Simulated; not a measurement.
# Angle-resolved view of trilayer H-TaS2, part 4 of 4

Aim: the bands that angle-resolved photoemission would see on trilayer H-TaS2, and the vacuum level. The plain 1×1 cell leaves out the charge-density wave that the real sheet forms.

DFT, PBEsol, plane-wave PAW, default files, scalar-relativistic (the session's first sound run).

So far, work function, upper face (eV): step 3 (relaxing the atoms, PBEsol) 6.06; step 4 (bands by layer, PBEsol) 6.06; step 5 (with spin–orbit coupling, PBEsol spin-orbit) 6.03.

### 6. Density and potential on the grid

This step: DFT, PBEsol, plane-wave PAW, default files, scalar-relativistic.

The density, the localisation function and the potential are written on the grid, to look at the bonding.

File input.yaml:

```yaml
crystal:
  lattice:
    - [3.337626032, 0.0, 0.0]
    - [-1.668813016, 2.890468932, 0.0]
    - [0.0, 0.0, 30.7582399573]
  atoms:
    - { symbol: S, position: [0.3333333333, 0.6666666667, 0.7364172074] }
    - { symbol: Ta, position: [0.6666666667, 0.3333333333, 0.6862814744], spin: -0.6 }
    - { symbol: S, position: [0.3333333333, 0.6666666667, 0.6363582767] }
    - { symbol: S, position: [0.6666666667, 0.3333333333, 0.5499009415] }
    - { symbol: Ta, position: [0.0, 0.0, 0.500116376], spin: 0.6 }
    - { symbol: S, position: [0.6666666667, 0.3333333333, 0.4500039417] }
    - { symbol: S, position: [0.0, 0.0, 0.3636796599] }
    - { symbol: Ta, position: [0.3333333333, 0.6666666667, 0.3138551844], spin: -0.6 }
    - { symbol: S, position: [0.0, 0.0, 0.2634668979] }
magnetization:
  spin_polarized: true
kpoints:
  mp_grid: { grid: [12, 12, 1] }
scf:
  occupations: { method: fermi_dirac, width: 0.05 }
  n_extra_bands: 9
hamiltonian:
  xc: pbesol
  pseudopotentials: { kind: paw }
output:
  forces: true
  write_density: true
  write_potential: true
  elf: true
  volumetric_format: npy
```

On the command line:

```
dft run input.yaml --threads 4 --pin off --max-ram 12288MiB --backend cpu --events-out ev --progress --plain --runs-dir out
```

Numbers of over 12 decimals in the logs are rounded to 6 here.

The program printed:

```text
[...]
Crystal: 9 atoms, lattice volume = 296.734 Å³
Basis set: ecut = 420 eV, 5899 PW (Γ), exchange–correlation on 48×48×432 points (8 copies of the dense FFT grid, shifted against one another)
Bands: 47, of which v1, the nominal top of the filled ones, is band 38 counted from 1 (37 counted from 0)
Symmetry: 6 space group operations
[...]
k-points: 19 of 144 (time reversal used)
[...]
Starting moments: Σ|m| = 1.8 μB on 3 of 9 sites
[...]
SCF iter   1: F=—  HF=-34740.710987 eV  |F-HF|=—  |Δ(HF+E_count)|=         —  Δρ=1.96e-2 (↑1.82e-2 ↓1.96e-2)  dr2=4.77e0  dr2_m=8.76e-2  M=-0.173 μB ∫|m|=0.582 μB  β_m=0.30  ethr=3.10e-3  ⟨swp⟩=7.8  Hψ=8464  notcnv=0  defer=5
[...]
SCF iter  15: F=-34738.786340 eV  HF=-34738.786340 eV  |F-HF|=4.29e-10  |Δ(HF+E_count)|=  8.22e-10  Δρ=5.91e-8 (↑5.58e-8 ↓5.91e-8)  dr2=4.13e-11  dr2_m=3.26e-12  M=-0.000 μB ∫|m|=0.000 μB  ethr=1.00e-12  ⟨swp⟩=14.9  Hψ=12305  notcnv=0
SCF 1 converged in 15 iterations: F = -34738.786340 eV  dr2 = 4.13e-11
[...]
SCF converged after 15 iterations
Magnetization: -0.0000 μB (37.5000 up, 37.5000 down)
Absolute magnetization: 0.0000 μB (∫|ρ↑−ρ↓|, with the PAW one-centre terms)
[...]
Per-site moments (μB) at R_I (Å): [(-5.461733144322383e-7, 1.018071), (-5.396609987677278e-6, 1.016389), (-3.5903418730495727e-7, 1.016389), (2.8850659974141552e-8, 1.015294), (-1.7190816958059065e-6, 1.015294), (1.1502670182373397e-7, 1.017887), (-1.4883513791222125e-7, 1.015609), (2.3935505403882476e-7, 1.015609), (-1.2305803830269542e-7, 1.020077)]
Free energy (F): -34738.786340 eV
[...]
Internal energy: -34738.729768 eV  (E = F + TS)
E sigma→0 (E₀):  -34738.758054 eV
Entropy (-TS):   -0.056572 eV (-6.286 meV/atom)
Fermi energy:    3.080908 eV
[...]
--- Forces (eV/Å), atoms counted from 1 ---
  atom   1  S      0.00000000     0.00000000     0.07514033
  atom   2  Ta     0.00000000     0.00000000     0.10299086
  atom   3  S      0.00000000     0.00000000     0.03760614
  atom   4  S      0.00000000     0.00000000    -0.00599003
  atom   5  Ta     0.00000000     0.00000000     0.00046917
  atom   6  S      0.00000000     0.00000000     0.00557175
  atom   7  S      0.00000000     0.00000000    -0.03989141
  atom   8  Ta    -0.00000000     0.00000000    -0.10214934
  atom   9  S      0.00000000     0.00000000    -0.07374638
  max |Σ_I F_I| component: 1.10e-6 eV/Å
--- Band table (eV; the first three rows and the last of 38) ---
  k-point 0 ↑: bands = [... 34 lower, 1.7372, 2.7764, 4.0127, 4.5228, 4.8009, 6.1967, 6.1967, 6.2481, ... 5 higher]
  k-point 1 ↑: bands = [... 34 lower, 2.0564, 2.7992, 3.9456, 4.2896, 4.4496, 6.2242, 6.2326, 6.2788, ... 5 higher]
  k-point 2 ↑: bands = [... 34 lower, 2.1163, 2.6767, 3.6493, 3.7051, 3.7815, 6.0647, 6.0908, 6.1855, ... 5 higher]
  k-point 18 ↓: bands = [... 34 lower, 1.4606, 1.5160, 3.7536, 3.7573, 3.7735, 5.3313, 5.3449, 5.3538, ... 5 higher]
```

The job ended after 88 s (4 threads of Arm Neoverse V1, shared host; peak memory 1 GiB; 5.8 min of CPU time).

Numbers from this step:

```yaml
free_energy: -34738.7863 eV
energy_at_zero_smearing: -34738.7581 eV
smearing_term_ts: 0.05657 eV
fermi_energy: 3.081 eV
symmetry_operations: 6
work_function_upper_face: 6.057 eV
work_function_lower_face: 6.057 eV
```

ELF in the ca plane at fractional y = 0.000, with atoms of Ta and S within 0.2 Å of it. It is the smooth field of the valence electrons, not physical close to the nuclei.

Values, 5 rows by 16 columns, each cell a mean:
```
0.00 0.00 0.00 0.00 0.04 0.46 0.88 0.58 0.50 0.55 0.59 0.69 0.12 0.25 0.57 0.40
0.00 0.00 0.00 0.00 0.00 0.12 0.48 0.64 0.28 0.31 0.64 0.28 0.44 0.59 0.27 0.43
0.00 0.00 0.00 0.00 0.00 0.01 0.10 0.24 0.19 0.19 0.23 0.08 0.62 0.73 0.33 0.59
0.00 0.00 0.00 0.00 0.01 0.22 0.68 0.76 0.36 0.41 0.77 0.42 0.32 0.47 0.37 0.37
0.00 0.00 0.00 0.00 0.05 0.52 0.90 0.39 0.51 0.55 0.40 0.75 0.08 0.23 0.49 0.43
```
Columns run along c (16.0 Å, from fractional 0.03 to 0.55 of the cell), rows up along a (3.3 Å). Atoms in or near the plane, at fractional coordinates: Ta at (0.50, 0.00), S at (0.36, 0.00), S at (0.26, 0.00).

ELF of down spins in the ca plane at fractional y = 0.000, with atoms of Ta and S within 0.2 Å of it. It is the smooth field of the valence electrons, not physical close to the nuclei.

Values, 5 rows by 16 columns, each cell a mean:
```
0.00 0.00 0.00 0.00 0.04 0.46 0.88 0.58 0.50 0.55 0.59 0.69 0.12 0.25 0.57 0.40
0.00 0.00 0.00 0.00 0.00 0.12 0.48 0.64 0.28 0.31 0.64 0.28 0.44 0.59 0.27 0.43
0.00 0.00 0.00 0.00 0.00 0.01 0.10 0.24 0.19 0.19 0.23 0.08 0.62 0.73 0.33 0.59
0.00 0.00 0.00 0.00 0.01 0.22 0.68 0.76 0.36 0.41 0.77 0.42 0.32 0.47 0.37 0.37
0.00 0.00 0.00 0.00 0.05 0.52 0.90 0.39 0.51 0.55 0.40 0.75 0.08 0.23 0.49 0.43
```
Columns run along c (16.0 Å, from fractional 0.03 to 0.55 of the cell), rows up along a (3.3 Å). Atoms in or near the plane, at fractional coordinates: Ta at (0.50, 0.00), S at (0.36, 0.00), S at (0.26, 0.00).

Valence density in the ca plane at fractional y = 0.000, with atoms of Ta and S within 0.2 Å of it. It is the smooth field of the valence electrons, not physical close to the nuclei.

Values in e/Å³, 5 rows by 16 columns, each cell a mean:
```
0.0 0.0 0.0 0.0 0.0 0.0 0.5 0.9 0.5 0.6 0.9 0.4 0.1 0.4 3.3 1.4
0.0 0.0 0.0 0.0 0.0 0.0 0.1 0.4 0.4 0.4 0.4 0.1 0.2 0.4 0.5 0.4
0.0 0.0 0.0 0.0 0.0 0.0 0.0 0.2 0.4 0.4 0.2 0.1 0.2 0.5 0.2 0.4
0.0 0.0 0.0 0.0 0.0 0.0 0.2 0.7 0.4 0.4 0.6 0.2 0.1 0.3 1.1 0.5
0.0 0.0 0.0 0.0 0.0 0.0 0.6 0.8 0.5 0.6 0.8 0.5 0.1 0.5 3.7 1.8
```
Columns run along c (16.0 Å, from fractional 0.03 to 0.55 of the cell), rows up along a (3.3 Å). Atoms in or near the plane, at fractional coordinates: Ta at (0.50, 0.00), S at (0.36, 0.00), S at (0.26, 0.00).

### 7. Spin texture

This step: DFT, PBEsol, plane-wave PAW, default files, with spin-orbit coupling.

With spinors each state has a spin direction, which spin-resolved photoemission measures; a small grid round the zone centre shows its winding.

File input.yaml:

```yaml
crystal:
  lattice:
    - [3.337626032, 0.0, 0.0]
    - [-1.668813016, 2.890468932, 0.0]
    - [0.0, 0.0, 30.7582399573]
  atoms:
    - { symbol: S, position: [0.3333333333, 0.6666666667, 0.7364172074] }
    - { symbol: Ta, position: [0.6666666667, 0.3333333333, 0.6862814744], spin: 0.6, spin_axis: [0, 0, -1] }
    - { symbol: S, position: [0.3333333333, 0.6666666667, 0.6363582767] }
    - { symbol: S, position: [0.6666666667, 0.3333333333, 0.5499009415] }
    - { symbol: Ta, position: [0.0, 0.0, 0.500116376], spin: 0.6, spin_axis: [0, 0, 1] }
    - { symbol: S, position: [0.6666666667, 0.3333333333, 0.4500039417] }
    - { symbol: S, position: [0.0, 0.0, 0.3636796599] }
    - { symbol: Ta, position: [0.3333333333, 0.6666666667, 0.3138551844], spin: 0.6, spin_axis: [0, 0, -1] }
    - { symbol: S, position: [0.0, 0.0, 0.2634668979] }
magnetization:
  noncollinear: true
  spin_orbit: true
kpoints:
  mp_grid: { grid: [12, 12, 1] }
  band_path:
    path:
      - [-0.2124799, -0.077773, 0.0]
      - [-0.1593599, -0.104333, 0.0]
      - [-0.1062399, -0.130893, 0.0]
      - [-0.05312, -0.157453, 0.0]
      - [0.0, -0.184013, 0.0]
      - [0.05312, -0.210573, 0.0]
      # [... 73 more points ...]
      - [0.1593599, 0.104333, 0.0]
      - [0.2124799, 0.077773, 0.0]
    npoints: 1
scf:
  occupations: { method: fermi_dirac, width: 0.05 }
  n_extra_bands: 22
hamiltonian:
  xc: pbesol
  pseudopotentials: { kind: paw_fr }
output:
  forces: true
  write_potential: true
  volumetric_format: []
  fatbands: true
```

The program printed:

```text
[...]
Crystal: 9 atoms, lattice volume = 296.734 Å³
Basis set: ecut = 420 eV, 5899 PW (Γ), exchange–correlation on 48×48×432 points (8 copies of the dense FFT grid, shifted against one another)
Bands: 97, of which v1, the nominal top of the filled ones, is band 75 counted from 1 (74 counted from 0)
Symmetry: 3 space group operations + 3 with time reversal
[...]
k-points: 31 of 144 (time reversal used)
Projection manifold: j_resolved (fully-relativistic pseudo-atomic orbitals)
[...]
Starting moments: Σ|m| = 1.8 μB on 3 of 9 sites
[...]
SCF iter   1: F=—  HF=-34806.529730 eV  |F-HF|=—  |Δ(HF+E_count)|=         —  Δρ=3.58e-2  dr2=4.68e0  dr2_m=2.65e-1  ethr=3.10e-3  |M|=2.08e-1 ∫|m|=6.54e-1 μB  |m|>n=1.2e-1 m-floor=1.2e-1 τ_xc=1.9e-15 mc-row=1.2e-1  β_m=0.30  ⟨swp⟩=7.7  Hψ=16587  notcnv=0  defer=73
[...]
SCF iter  36: F=-34805.148138 eV  HF=-34805.148138 eV  |F-HF|=2.17e-8  |Δ(HF+E_count)|=  2.91e-11  Δρ=4.71e-7  dr2=2.49e-8  dr2_m=6.69e-11  ethr=4.53e-12  |M|=2.45e-5 ∫|m|=5.47e-5 μB  |m|>n=0.0e0 m-floor=0.0e0 τ_xc=4.3e-12 mc-row=0.0e0  ⟨swp⟩=6.7  Hψ=15968  notcnv=0
[...]
SCF 1 converged in 36 iterations: F = -34805.148138 eV  dr2 = 2.49e-8
[...]
SCF converged after 36 iterations
Magnetization: |M| = 0.0000 μB,  M = (-0.0000, -0.0000, -0.0000) μB
Absolute magnetization: 0.0001 μB (∫|m|, with the PAW one-centre terms)
  site 0: m = (-0.0000, -0.0000, +0.0000) μB, |m| = 0.0000 μB  (R = 1.02 Å)
  site 1: m = (-0.0000, -0.0000, +0.0000) μB, |m| = 0.0000 μB  (R = 1.02 Å)
  site 2: m = (-0.0000, +0.0000, +0.0000) μB, |m| = 0.0000 μB  (R = 1.02 Å)
  site 3: m = (-0.0000, -0.0000, -0.0000) μB, |m| = 0.0000 μB  (R = 1.02 Å)
  site 4: m = (+0.0000, -0.0000, -0.0000) μB, |m| = 0.0000 μB  (R = 1.02 Å)
  site 5: m = (-0.0000, +0.0000, -0.0000) μB, |m| = 0.0000 μB  (R = 1.02 Å)
  site 6: m = (-0.0000, -0.0000, +0.0000) μB, |m| = 0.0000 μB  (R = 1.02 Å)
  site 7: m = (+0.0000, -0.0000, -0.0000) μB, |m| = 0.0000 μB  (R = 1.02 Å)
  site 8: m = (+0.0000, +0.0000, +0.0000) μB, |m| = 0.0000 μB  (R = 1.02 Å)
Free energy (F): -34805.148138 eV
[...]
Internal energy: -34805.094793 eV  (E = F + TS)
E sigma→0 (E₀):  -34805.121466 eV
Entropy (-TS):   -0.053345 eV (-5.927 meV/atom)
Fermi energy:    3.100698 eV
[...]
--- Forces (eV/Å), atoms counted from 1 ---
  atom   1  S      0.00000000     0.00000000     0.05501543
  atom   2  Ta     0.00000000     0.00000000     0.10508177
  atom   3  S      0.00000000     0.00000000     0.05701786
  atom   4  S      0.00000000     0.00000000    -0.02908055
  atom   5  Ta     0.00000000     0.00000000     0.00375849
  atom   6  S      0.00000000     0.00000000     0.02533775
  atom   7  S      0.00000000     0.00000000    -0.06364270
  atom   8  Ta    -0.00000000     0.00000000    -0.10058931
  atom   9  S      0.00000000     0.00000000    -0.05290457
  max |Σ_I F_I| component: 5.83e-6 eV/Å
--- Band table (eV; the first three rows and the last of 31) ---
  k-point 0: bands = [... 71 lower, 2.7749, 4.0240, 4.0240, 4.5264, 4.5265, 4.8047, 4.8047, 6.1493, ... 18 higher]
  k-point 1: bands = [... 71 lower, 2.7979, 3.9539, 3.9590, 4.2943, 4.2977, 4.4579, 4.4598, 6.1318, ... 18 higher]
  k-point 2: bands = [... 71 lower, 2.6754, 3.6498, 3.6715, 3.7164, 3.7230, 3.7739, 3.8152, 5.9807, ... 18 higher]
  k-point 30: bands = [... 71 lower, 1.5342, 3.5983, 3.6034, 3.6166, 3.9462, 3.9527, 3.9674, 5.3224, ... 18 higher]
```

Elapsed: 10 min, on 4 threads; peak memory 3.2 GiB; 41 min of CPU time.

Numbers from this step:

| Quantity | Value |
| --- | --- |
| free energy | -34805.1481 eV |
| energy at zero smearing | -34805.1215 eV |
| smearing term TS | 0.05334 eV |
| Fermi energy | 3.101 eV |
| symmetry operations | 3 |
| work function, upper face | 6.032 eV |
| work function, lower face | 6.032 eV |

Band 72 along the map's middle row and column:

```
kx (1/Å)  ky (1/Å)  E (eV)   <σx>   <σy>   <σz>
    0.00     -0.40   -0.48   0.99   0.00   0.00
    0.00     -0.30   -0.36   0.99   0.00   0.00
    0.00     -0.20   -0.31   1.00   0.00   0.00
    0.00     -0.10   -0.31   0.99   0.00   0.00
   -0.40      0.00   -0.42   0.00  -0.45   0.88
   -0.30      0.00   -0.33   0.00  -0.52   0.85
   -0.20      0.00   -0.30   0.00  -0.67   0.73
   -0.10      0.00   -0.31   0.00  -0.94   0.31
    0.00      0.00   -0.33   0.00   0.00   0.99
    0.10      0.00   -0.31   0.00   0.94  -0.31
    0.20      0.00   -0.30   0.00   0.68  -0.73
    0.30      0.00   -0.33   0.00   0.52  -0.85
    0.40      0.00   -0.42   0.00   0.45  -0.88
    0.00      0.10   -0.31  -0.99   0.00   0.00
    0.00      0.20   -0.31  -1.00   0.00   0.00
    0.00      0.30   -0.36  -0.99   0.00   0.00
    0.00      0.40   -0.48  -0.99   0.00   0.00
```

Over the map, band 72 has a mean tangential spin of +0.70, a mean radial spin of +0.00 and a mean |σz| of 0.51. Bands are counted by energy, so a crossing mixes characters, and in degenerate pairs only the sum is defined.

### 8. What came out

- work function: 6.06 eV
- Ta 5d centre of the filled part above −10 eV, from the plotted curve, middle: -2.69 eV

What this shows: The Fermi level of trilayer H-TaS2 lies 6.06 eV below the vacuum. At 21.2 eV the valence spectrum has its highest listed peaks within 10.6 eV at 0.2 eV (Ta 5d), 1.5 eV (S 3p), 2.4 eV (mixed, S 3p leading), 2.9 eV (S 3p) and 4.0 eV (S 3p). At 1486.7 eV the valence spectrum has its highest listed peaks within 13 eV at 0.2 eV (Ta 5d), 2.4 eV (Ta 5d), 2.9 eV (Ta 5d), 4.0 eV (Ta 5d) and 12.1 eV (S 3s). The shell named is the one with most of the intensity, cross sections included, not always the one with most states there. In the main run, from 1486.7 eV towards hard X-rays the S 3s share grows by 10 points, as its cross section falls more slowly with photon energy than those of the shells it gains on. With spin-orbit coupling on, the work function moves from 6.06 to 6.03 eV. The structure comes from a computed Materials Project entry, not from a measurement. This material forms a charge-density wave below an ordering temperature, which the 1×1 cell can't hold. The in-plane lattice is the parent's, not this functional's own. The slab is slightly polar and has no dipole correction: the values for both faces are one reading in the middle of a sloping vacuum, and the faces differ by about 0.09 eV. Small or evenly spaced maxima in the DOS and spectra can be ripples of the k-mesh.

[Logs are printed without paths, hosts, clocks, repeated set-up lines and the standing remarks that a program may print on its own settings, such as how far it seeks lower states.]

[Hosts, paths, dates, database ids (printed as entryN), source tags and the programs' standing remarks are cut or masked in the printed files.]

[Maps of the electrostatic potential energy from the program leave out the sawtooth potential of an applied field or a dipole correction, so their vacuum need not be flat; work functions include it.]
